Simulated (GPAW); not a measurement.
# Second-order optical response of AlN

Aim: the second-order susceptibility of AlN, which has no centre of inversion.

Method: DFT, LDA, plane-wave PAW (GPAW data sets), scalar-relativistic, independent-particle second-harmonic generation, in GPAW 26.7.0.

## (1) Set-up

The structure is cubic, space group F-43m (No. 216). Conventional cell: a = 4.368 Å, b = 4.368 Å, c = 4.368 Å, α = 90.00°, β = 90.00°, γ = 90.00°. Al has 4 N at 1.89 Å nearest. N has 4 Al at 1.89 Å nearest. Farther neighbours and most contacts between anions are not listed.

## (2) Ground state

The self-consistent density comes first; it also tells whether there is a gap, which decides the occupations and the need for a Drude term.

This step: DFT, LDA, plane-wave PAW (GPAW data sets), scalar-relativistic, ground state (GPAW 26.7.0).

Contents of gs.py:

```python
from ase import Atoms
from ase.dft.bandgap import bandgap
from gpaw import GPAW, PW, FermiDirac

atoms = Atoms(['Al', 'N'],
              cell=[[0.000000000000, 2.183993559600, 2.183993559600],
                    [2.183993559600, 0.000000000000, 2.183993559600],
                    [2.183993559600, 2.183993559600, 0.000000000000]],
              scaled_positions=[[0.000000000000, 0.000000000000, 0.000000000000],
                                [0.250000000000, 0.250000000000, 0.250000000000]],
              pbc=[True, True, True])
atoms.calc = GPAW(mode=PW(450), xc='LDA', kpts={'size': (9, 9, 9), 'gamma': True},
                  occupations=FermiDirac(0.05), maxiter=150, txt='gs.txt')
print('energy (eV)', atoms.get_potential_energy())
print('Fermi level (eV)', atoms.calc.get_fermi_level())
print('valence electrons', atoms.calc.get_number_of_electrons())
print('gap (eV)', bandgap(atoms.calc, output=None)[0])
print('direct gap (eV)', bandgap(atoms.calc, direct=True, output=None)[0])
atoms.calc.write('gs.gpw')
```

Command:

```console
$ OMP_NUM_THREADS=1 python gs.py
```

Numbers of over 12 decimals in the logs are rounded to 6 here.

Log:

```text
__  _  _
 | _ |_)|_||  |
 |__||  | ||/\| - 26.7.0

Versions:
  Python: 3.12.14
  ASE:    3.29.0
  Numpy:  2.5.5
  Scipy:  1.18.1
  Libxc:  7.0.0

Input parameters:
  mode=PW(ecut=450.000000),
  kpts=MonkhorstPack(size=(9, 9, 9), gamma=True),
  maxiter=150,
  occupations=Occupations(name='fermi-dirac', width=0.05, fixmagmom=False),
  xc=XC(name='LDA')

Diagonalizing LCAO Hamiltonian
Converting LCAO to pw mode

[...]
|          6 |        18.061 |     0.000 |
|          7 |        18.061 |     0.000 |

Gap: 3.354 eV
Transition (v -> c):
  (s=0, k=0, n=3, [0.00, 0.00, 0.00]) -> (s=0, k=30, n=4, [0.44, 0.44, 0.00])
Direct/indirect transitions are different
Direct gap: 4.082 eV
Transition at: (s=0, k=0, n=3, [0.00, 0.00, 0.00])

--- standard output ---
energy (eV) -15.234444
Fermi level (eV) 6.731299
valence electrons 8.0
gap (eV) 3.354212
direct gap (eV) 4.082440
[key lines of the parts left out:]
Converged in 8 steps
Free energy:     -15.234444
dipole moment: (-8.689259, -8.689259, -8.689259)  # |e|*Ang
```

Run time: 3.7 s. Hardware: 1 thread of Arm Neoverse V1, shared host; peak memory 0.12 GiB.

This step gave:

* energy: -15.23 eV
* Fermi energy: 6.731 eV
* gap on the k-mesh: 3.354 eV
* direct gap on the mesh: 4.082 eV
* electrons: 8

There is a gap, 3.35 eV on this mesh (points off the mesh can give less).

## (3) Momentum matrix elements

First the matrix elements, on the mesh without point-group folding.

This step: DFT, LDA, plane-wave PAW (GPAW data sets), scalar-relativistic, bands at fixed density, momentum matrix elements (GPAW 26.7.0).

Contents of nlo.py:

```python
from ase.dft.bandgap import bandgap
from gpaw import GPAW, FermiDirac
from gpaw.nlopt.matrixel import make_nlodata

calc = GPAW('gs.gpw').fixed_density(kpts={'size': (12, 12, 12), 'gamma': False}, nbands=20, convergence={'bands': 14},
                                    occupations=FermiDirac(0.001), symmetry={'point_group': False, 'time_reversal': True}, txt='nlo.txt')
print('gap (eV)', bandgap(calc, output=None)[0])
print('direct gap (eV)', bandgap(calc, direct=True, output=None)[0])
print('top band over the Fermi level (eV)', min(calc.get_eigenvalues(kpt=k)[13] for k in range(len(calc.get_ibz_k_points()))) - calc.get_fermi_level())
calc.write('nlo.gpw', mode='all')
make_nlodata('nlo.gpw', ni=0, nf=14).write('mml.npz')
```

Command:

```console
$ OMP_NUM_THREADS=1 python nlo.py
```

Log:

```text
Diagonalizing LCAO Hamiltonian
Converting LCAO to pw mode
convergence criteria:
- Maximum integral of absolute [eigenst]ate change: 4e-08 eV^2 / valence electron
maximum number of iterations: 150

SCF iterations
|iter     |      energy | eigst |  dens |
|iter:   1||             | +2.72 |       |
|iter:   2||             | +1.03 |       |
|iter:   3||             | -1.37 |       |
|iter:   4||             | -3.25 |       |
|iter:   5||             | -5.42 |       |
|iter:   6||             | -7.12 |       |
|iter:   7||             | -8.13c|       |
SCF steps: 7
  __  _  _
[...]
Python: 3.12.14
  ASE:    3.29.0
  Numpy:  2.5.5
  Scipy:  1.18.1
  Libxc:  7.0.0

Input parameters:
  mode=PW(ecut=450.000000),
  convergence={'bands': 14},
  gpts=array([16, 16, 16]),
  kpts=MonkhorstPack(size=(12, 12, 12), gamma=False),
  maxiter=150,
  nbands=20,
  occupations=Occupations(name='fermi-dirac', width=0.001, fixmagmom=False),
  parallel={},
  symmetry=Symmetry(point_group=False),
  xc=XC(name='LDA')

--- standard output ---
gap (eV) 3.285979
direct gap (eV) 4.232890
top band over the Fermi level (eV) 20.149206
At least 0.02 GB of memory is required on master.
Calculating momentum matrix elements for spin channel 0.
5.436584s |----------------------------------------| Time: 2.609s
```

The job ended after 93 s (1 thread; peak memory 0.4 GiB).

Numbers from this step:

| Quantity | Value |
| --- | --- |
| direct gap on the mesh | 4.233 eV |

## (4) Second-harmonic generation

χ(2) couples two photons to one and vanishes in a crystal with a centre of inversion.

This step: DFT, LDA, plane-wave PAW (GPAW data sets), scalar-relativistic, independent-particle second-harmonic generation (GPAW 26.7.0).

Contents of shg.py:

```python
import numpy as np
from gpaw.mpi import world
from gpaw.nlopt.basic import NLOData
from gpaw.nlopt.shg import get_shg

nlodata = NLOData.load('mml.npz', comm=world)
w = np.linspace(0.05, 6, 121)
for pol in ['xyz']:
    x = get_shg(nlodata, freqs=w, eta=0.1, pol=pol, eshift=1.0, gauge='lg', out_name=f'shg_{pol}.npy')
    np.savetxt(f'shg_{pol}.txt', np.c_[w, x[1].real * 1e12, x[1].imag * 1e12], fmt='%.5g', header='eV, Re and Im chi(2) in pm/V')
```

Command:

```console
$ OMP_NUM_THREADS=1 python shg.py
```

Log:

```text

--- standard output ---
Calculating SHG spectrum (in 1 cores).
Calculation in the lg gauge for element xyz.
At least 46.51 MB of memory is required.
26.479248046875s |----------------------------------------| Time: 12.881s
```

Run time: 14 s. Hardware: 1 thread; peak memory 0.1 GiB.

Read-outs, printed or worked out from the files:

```
largest chi(2) component at low energy : 0.3710 pm/V
largest chi(2) at a resonance          : 29.75 pm/V
```

Table of |χ(2)(−2ω;ω,ω)|, xyz by pump photon energy:

| pump photon energy (eV) | \|χ(2)(−2ω;ω,ω)\|, xyz (pm/V) |
| --- | --- |
| 0.2 | 0.371 |
| 0.4 | 0.371 |
| 0.6 | 0.371 |
| 0.8 | 0.370 |
| 1.0 | 0.369 |
| 1.2 | 0.365 |
| 1.4 | 0.357 |
| 1.6 | 0.343 |
| 1.8 | 0.315 |
| 2.0 | 0.264 |
| 2.2 | 0.174 |
| 2.4 | 0.281 |
| 2.6 | 1.20 |
| 2.8 | 2.36 |
| 3.0 | 2.93 |
| 3.2 | 3.50 |
| 3.4 | 3.13 |
| 3.6 | 3.77 |
| 3.8 | 3.36 |
| 4.0 | 5.92 |
| 4.2 | 8.86 |
| 4.4 | 15.5 |
| 4.6 | 21.9 |
| 4.8 | 24.1 |
| 5.0 | 22.9 |
| 5.2 | 19.6 |
| 5.4 | 17.7 |
| 5.6 | 16.3 |
| 5.8 | 21.9 |
| 6.0 | 29.8 |

## (5) Shift current

The shift current is the intrinsic part of the bulk photovoltaic effect.

This step: DFT, LDA, plane-wave PAW (GPAW data sets), scalar-relativistic, independent-particle shift current (GPAW 26.7.0).

Contents of shift.py:

```python
import numpy as np
from ase.units import Ha
from gpaw.mpi import world
from gpaw.nlopt.basic import NLOData
from gpaw.nlopt.shift import get_shift

nlodata = NLOData.load('mml.npz', comm=world)
w = np.linspace(0.0, 8, 121)
for pol in ['xyz']:
    x = get_shift(nlodata, freqs=w, eta=0.2, pol=pol, eshift=1.0 / Ha, Etol=0.01, out_name=f'shift_{pol}.npy')
    np.savetxt(f'shift_{pol}.txt', np.c_[w, x[1].real * 1e6], fmt='%.5g', header='eV, sigma in uA/V^2')
```

Command:

```console
$ OMP_NUM_THREADS=1 python shift.py
```

Log:

```text

--- standard output ---
Calculating shift current (in 1 cores).
Calculation for element xyz.
At least 46.51 MB of memory is required.
2.083214s |----------------------------------------| Time: 0.803s
```

Wall time 1.6 s (1 thread); peak memory 0.1 GiB.

Numbers from this step:

* largest shift conductivity in size: 1.468 uA/V²

The shift-current conductivity, xyz by photon energy:

| photon energy (eV) | shift-current conductivity, xyz (uA/V²) |
| --- | --- |
| 0.00 | 0 |
| 0.25 | -0.00106 |
| 0.50 | -0.00213 |
| 0.75 | -0.00321 |
| 1.00 | -0.00432 |
| 1.25 | -0.00546 |
| 1.50 | -0.00665 |
| 1.75 | -0.00789 |
| 2.00 | -0.00920 |
| 2.25 | -0.0106 |
| 2.50 | -0.0120 |
| 2.75 | -0.0136 |
| 3.00 | -0.0153 |
| 3.25 | -0.0171 |
| 3.50 | -0.0189 |
| 3.75 | -0.0208 |
| 4.00 | -0.0226 |
| 4.25 | -0.0240 |
| 4.50 | -0.0241 |
| 4.75 | -0.0199 |
| 5.00 | 5.7e-4 |
| 5.25 | 0.0600 |
| 5.50 | 0.111 |
| 5.75 | 0.132 |
| 6.00 | 0.0909 |
| 6.25 | -0.0131 |
| 6.50 | -0.164 |
| 6.75 | -0.348 |
| 7.00 | -0.434 |
| 7.25 | -0.587 |
| 7.50 | -0.866 |
| 7.75 | -1.03 |
| 8.00 | -1.47 |

## (6) Scissors in SHG of 2 eV

A scissors shift moves all empty bands up rigidly, as a cheap stand-in for the quasiparticle correction.

This step: DFT, LDA, plane-wave PAW (GPAW data sets), scalar-relativistic, independent-particle second-harmonic generation (GPAW 26.7.0).

Contents of shg.py:

```python
import numpy as np
from gpaw.mpi import world
from gpaw.nlopt.basic import NLOData
from gpaw.nlopt.shg import get_shg

nlodata = NLOData.load('mml.npz', comm=world)
w = np.linspace(0.05, 6, 121)
for pol in ['xyz']:
    x = get_shg(nlodata, freqs=w, eta=0.1, pol=pol, eshift=2.0, gauge='lg', out_name=f'shg_{pol}.npy')
    np.savetxt(f'shg_{pol}.txt', np.c_[w, x[1].real * 1e12, x[1].imag * 1e12], fmt='%.5g', header='eV, Re and Im chi(2) in pm/V')
```

Command:

```console
$ OMP_NUM_THREADS=1 python shg.py
```

Log:

```text

--- standard output ---
Calculating SHG spectrum (in 1 cores).
Calculation in the lg gauge for element xyz.
At least 46.51 MB of memory is required.
26.976311s |----------------------------------------| Time: 13.131s
```

Wall time 14 s (1 thread); peak memory 0.1 GiB.

Read-outs, printed or worked out from the files:

```
largest chi(2) component at low energy : 0.3229 pm/V
largest chi(2) at a resonance          : 22.08 pm/V
```

The |χ(2)(−2ω;ω,ω)|, xyz by pump photon energy:

| pump photon energy (eV) | \|χ(2)(−2ω;ω,ω)\|, xyz (pm/V) |
| --- | --- |
| 0.2 | 0.323 |
| 0.4 | 0.324 |
| 0.6 | 0.325 |
| 0.8 | 0.326 |
| 1.0 | 0.327 |
| 1.2 | 0.329 |
| 1.4 | 0.330 |
| 1.6 | 0.329 |
| 1.8 | 0.327 |
| 2.0 | 0.320 |
| 2.2 | 0.306 |
| 2.4 | 0.277 |
| 2.6 | 0.221 |
| 2.8 | 0.146 |
| 3.0 | 0.504 |
| 3.2 | 1.32 |
| 3.4 | 2.28 |
| 3.6 | 2.57 |
| 3.8 | 2.94 |
| 4.0 | 2.22 |
| 4.2 | 3.49 |
| 4.4 | 3.90 |
| 4.6 | 6.60 |
| 4.8 | 10.5 |
| 5.0 | 17.1 |
| 5.2 | 21.8 |
| 5.4 | 19.6 |
| 5.6 | 21.6 |
| 5.8 | 17.3 |
| 6.0 | 14.2 |

The low-energy χ(2) xyz goes from 0.371 to 0.323 pm/V, at about the same cost with the bands' step included (this step alone took 14 s, against 14 s).

## (7) Summary of results

| Property | Result |
| --- | --- |
| largest chi(2) component at low energy (second-harmonic generation, xyz, scissors 1 eV) | 0.371 pm/V |
| largest shift conductivity in size (shift current, scissors 1 eV) | 1.47 uA/V² |
| largest chi(2) component at low energy (scissors in SHG of 2 eV, xyz) | 0.323 pm/V |

χ(2) at low energy, read on the largest component that both runs hold, moves in “scissors in SHG of 2 eV” (-13 %). The largest component at low energy is 0.371 pm/V with a scissors shift of 1 eV; the highest resonance of the components run reaches 30 pm/V on the program's fine grid, a height that hangs on mesh and broadening. Heights and fine structure depend on the k-mesh and the broadening typed. These are independent-particle sums without local fields or excitons; the scissors shift is typed, and χ(2) falls as the gap grows. Second-order sums converge slowly in k, and this mesh is coarse, so single components can be off by a large factor.

[Machine, clock and banner lines and Python warnings are left out of the logs.]

[Logs are printed without paths, hosts, clocks, repeated set-up lines and the standing remarks that a program may print on its own settings, such as how far it seeks lower states.]

[Hosts, paths, dates, database ids (printed as entryN), source tags and the programs' standing remarks are cut or masked in the printed files.]
